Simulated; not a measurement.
# LiTaO3 (R3c): how G0W0 depends on its starting point

One-shot GW is not self-consistent; how far does the start matter for LiTaO3 (R3c)?

Program: an electronic-structure code. Level of theory: G0W0 on several functionals, plane waves, PAW. Results are calculated unless marked as measured.

This is a report of a sequence of runs, with most program output left out.

In doubt: masses and optical values from hybrid runs of this build are listed as unsure (steps 3, 4), which bears on the screening that GW takes from such a start.

## (1) The starting structure

Symmetry: R3c, No. 161, trigonal system. The conventional cell has a = 5.154 Å, b = 5.154 Å, c = 13.783 Å, α = 90.00°, β = 90.00°, γ = 120.00°. Nearest to Li lie 6 O at 2.04 to 2.31 Å. Nearest to Ta lie 6 O at 1.91 to 2.07 Å. Nearest to O lie 2 Ta at 1.91 to 2.07 Å and 2 Li at 2.04 to 2.31 Å. Farther neighbours and most contacts between anions are not listed.

Structure file:

```cif
data_structure
_symmetry_space_group_name_H-M 'P 1'
_symmetry_Int_Tables_number 1
_cell_length_a 5.4738
_cell_length_b 5.4738
_cell_length_c 5.4738
_cell_angle_alpha 56.171
_cell_angle_beta 56.171
_cell_angle_gamma 56.171
_cell_volume 105.69
loop_
_atom_site_label
_atom_site_type_symbol
_atom_site_fract_x
_atom_site_fract_y
_atom_site_fract_z
_atom_site_occupancy
Li1 Li 0.28080 0.28080 0.28080 1
Li2 Li 0.78080 0.78080 0.78080 1
Ta3 Ta 0.00090 0.00090 0.00090 1
Ta4 Ta 0.50090 0.50090 0.50090 1
O5 O 0.11927 0.36370 0.72643 1
O6 O 0.72643 0.11927 0.36370 1
O7 O 0.36370 0.72643 0.11927 1
O8 O 0.22643 0.86370 0.61927 1
O9 O 0.86370 0.61927 0.22643 1
O10 O 0.61927 0.22643 0.86370 1
```

The cell and positions come from the Crystallography Open Database and are kept as given unless a step says otherwise. Spin-orbit coupling is left out unless a step names it. The default PAW set here is soft_2. Its files were made with PBE.

## (2) G0W0 on LDA

G0W0 replaces the xc potential by the self-energy, built once from these orbitals. Only a window of levels is corrected, while the sums run over the empty bands that the input names.

This step: G0W0 on LDA, plane waves, PAW.

The input, input.yaml:

```yaml
crystal:
  lattice:
    - [2.577, 1.4878316437, 4.5943333333]
    - [-2.577, 1.4878316437, 4.5943333333]
    - [0.0, -2.9756632874, 4.5943333333]
  atoms:
    - { symbol: Li, position: [0.2808, 0.2808, 0.2808] }
    - { symbol: Li, position: [0.7808, 0.7808, 0.7808] }
    - { symbol: Ta, position: [0.0009, 0.0009, 0.0009] }
    - { symbol: Ta, position: [0.5009, 0.5009, 0.5009] }
    - { symbol: O, position: [0.11927, 0.3637, 0.72643] }
    - { symbol: O, position: [0.72643, 0.11927, 0.3637] }
    - { symbol: O, position: [0.3637, 0.72643, 0.11927] }
    - { symbol: O, position: [0.22643, 0.8637, 0.61927] }
    - { symbol: O, position: [0.8637, 0.61927, 0.22643] }
    - { symbol: O, position: [0.61927, 0.22643, 0.8637] }
kpoints:
  mp_grid: { grid: [4, 4, 4] }
hamiltonian:
  xc: lda
scf:
  occupations: { method: fixed }
gw:
  n_empty_bands: 579
  ecut_chi: 180.0
  qp_bands: [v3, c3]
  qp_kpoints: band_edges
  screening: { model: contour_deformation }
```

On the command line:

```console
$ dft run input.yaml --threads 3 --pin off --max-ram 92160MiB --backend cuda --events-out ev --progress --plain --runs-dir out --devices 1 --max-vram 13GiB  # rebuilt from the run's record
```

Wall time 72 s (1 × NVIDIA H100 80GB HBM3 (shared by 6 runs) with 3 threads of AMD EPYC 7R13 (Zen 3), shared host); peak memory 2.1 GiB; 2.1 min of CPU time.

Numbers from this step:

```yaml
bands_summed: 613
rpa_eps_infinity_on_this_mesh_eigenvalues: 4.911, 4.911, 5.009
plane_waves_in_the_screening_matrix: 563
q_points_in_the_mesh: 64
g0w0_gap_on_the_mesh: 5.534 eV
k_of_the_valence_top: 0, 0, 0
k_of_the_conduction_bottom: 0, 0, 0
starting_gap_on_the_mesh: 3.795 eV
z_at_the_valence_top: 0.7411
z_at_the_conduction_bottom: 0.7952
least_direct_g0w0_gap_on_the_computed_points: 5.534 eV
```

The gap on the mesh goes from 3.80 eV to 5.53 eV, a correction of +1.74 eV. Between the two edge states, bare exchange in place of the xc potential would open the gap by 10.93 eV, and correlation takes back 9.20 eV.

## (3) G0W0 on HSE06

The same correction from a different start measures what one shot leaves open.

This step: G0W0 on HSE06, plane waves, PAW.

input.yaml: that of step 2 with these lines changed.

```diff
@@ -19,3 +19,3 @@
 hamiltonian:
-  xc: lda
+  xc: hse06
 scf:
```

Run time: 96 s. Hardware: 1 × NVIDIA H100 80GB HBM3 (shared by 6 runs) with 3 threads; peak memory 2.6 GiB.

This step gave:

```
bands summed                                 : 613
RPA ε∞ on this mesh (eigenvalues)            : 3.791, 3.791, 3.813
plane waves in the screening matrix          : 563
q-points in the mesh                         : 64
G0W0 gap on the mesh                         : 6.055 eV
k of the valence top                         : 0, 0, 0
k of the conduction bottom                   : 0, 0, 0
starting gap on the mesh                     : 5.434 eV
Z at the valence top                         : 0.7806
Z at the conduction bottom                   : 0.8270
least direct G0W0 gap on the computed points : 6.055 eV
```

Against the run with 4×4×4 mesh, 579 empty bands, screening to 180 eV on LDA, the gap moves by +0.52 eV, while the start moved by +1.64 eV.

## (4) G0W0 on PBE0

This step: G0W0 on PBE0, plane waves, PAW.

input.yaml: that of step 3 with these lines changed.

```diff
@@ -19,3 +19,3 @@
 hamiltonian:
-  xc: hse06
+  xc: pbe0
 scf:
```

It took 2.1 min on 1 × NVIDIA H100 80GB HBM3 (shared by 6 runs) with 3 threads; peak memory 2.5 GiB; 3 min of CPU time.

Numbers from this step:

```yaml
bands_summed: 613
rpa_eps_infinity_on_this_mesh_eigenvalues: 3.587, 3.587, 3.601
plane_waves_in_the_screening_matrix: 563
g0w0_gap_on_the_mesh: 6.285 eV
k_of_the_valence_top: 0, 0, 0
k_of_the_conduction_bottom: 0, 0, 0
starting_gap_on_the_mesh: 6.194 eV
least_direct_g0w0_gap_on_the_computed_points: 6.285 eV
```

Against the run with 4×4×4 mesh, 579 empty bands, screening to 180 eV on HSE06, the gap moves by +0.23 eV, while the start moved by +0.76 eV.

## (5) The starts together

All on the 4×4×4 mesh with 579 empty bands and screening to 180 eV. Times are wall times on 1 × NVIDIA H100 80GB HBM3 (shared by 6 runs) with 3 threads of AMD EPYC 7R13 (Zen 3), shared host, good to a factor of about two.

| start | starting gap (eV) | shift (eV) | G0W0 gap (eV) | RPA ε∞ (harmonic mean) | Z (valence, conduction) | time |
| --- | --- | --- | --- | --- | --- | --- |
| LDA | 3.80 | +1.74 | 5.53 | 4.94 | 0.74, 0.80 | 72 s |
| HSE06 | 5.43 | +0.62 | 6.05 | 3.80 | 0.78, 0.83 | 96 s |
| PBE0 | 6.19 | +0.09 | 6.29 | 3.59 | 0.79, 0.84 | 2.1 min |

How the two edges are built up, in eV (the quasiparticle level is the starting level plus Σx plus Σc less Vxc):

```csv
run,edge,start,Σx,Σc,Vxc,Z,QP
LDA,valence top,7.29,-25.95,4.35,-20.98,0.74,6.68
LDA,conduction bottom,11.09,-13.63,-4.84,-19.59,0.80,12.21
HSE06,valence top,6.56,-26.08,3.97,-22.00,0.78,6.45
HSE06,conduction bottom,11.99,-13.19,-4.57,-18.27,0.83,12.50
PBE0,valence top,6.17,-26.10,3.83,-22.41,0.79,6.31
PBE0,conduction bottom,12.36,-13.16,-4.46,-17.86,0.84,12.60
```

For a hybrid start, Vxc holds its share of exact exchange.

## (6) Outcome

| Item | Value |
| --- | --- |
| G0W0@LDA | 5.53 eV (start 3.80 eV) |
| G0W0@HSE06 | 6.05 eV (start 5.43 eV) |
| G0W0@PBE0 | 6.29 eV (start 6.19 eV) |
| known limits | not at the basis limit; no spin-orbit coupling |

The starting gaps span 2.40 eV and the G0W0 gaps 0.75 eV. Between LDA and PBE0, 0.75 eV of the 2.40 eV survives, 31 %. PBE0 screens less than LDA (ε∞ 3.59 against 4.94). Of the 0.75 eV by which its G0W0 gap is higher, the correlation part gives +0.90 eV, and exchange with the one-particle terms, which follow the orbitals, −0.15 eV. The smallest correction, +0.09 eV, is on PBE0, the start nearest to reproducing itself. Bands and cutoff are finite, so the gap is not at the basis limit. The miss can reach some tenths of an eV and take either sign; the mesh is an error of its own. The many-body steps are scalar-relativistic: spin-orbit coupling is not in them.

[Paths, hosts, dates, memory and timing lines, banners, echoed tables and standing remarks are left out of the program output.]

[Logs are printed without paths, hosts, clocks, repeated set-up lines and the standing remarks that a program may print on its own settings, such as how far it seeks lower states.]

[Runs of the session that timed out or met a known fault of the program may be left out.]

[Cells called generated may have been cut or substituted from an entry of the Crystallography Open Database or the Materials Project.]

[Hosts, paths, dates, database ids (printed as entryN), source tags and the programs' standing remarks are cut or masked in the printed files.]
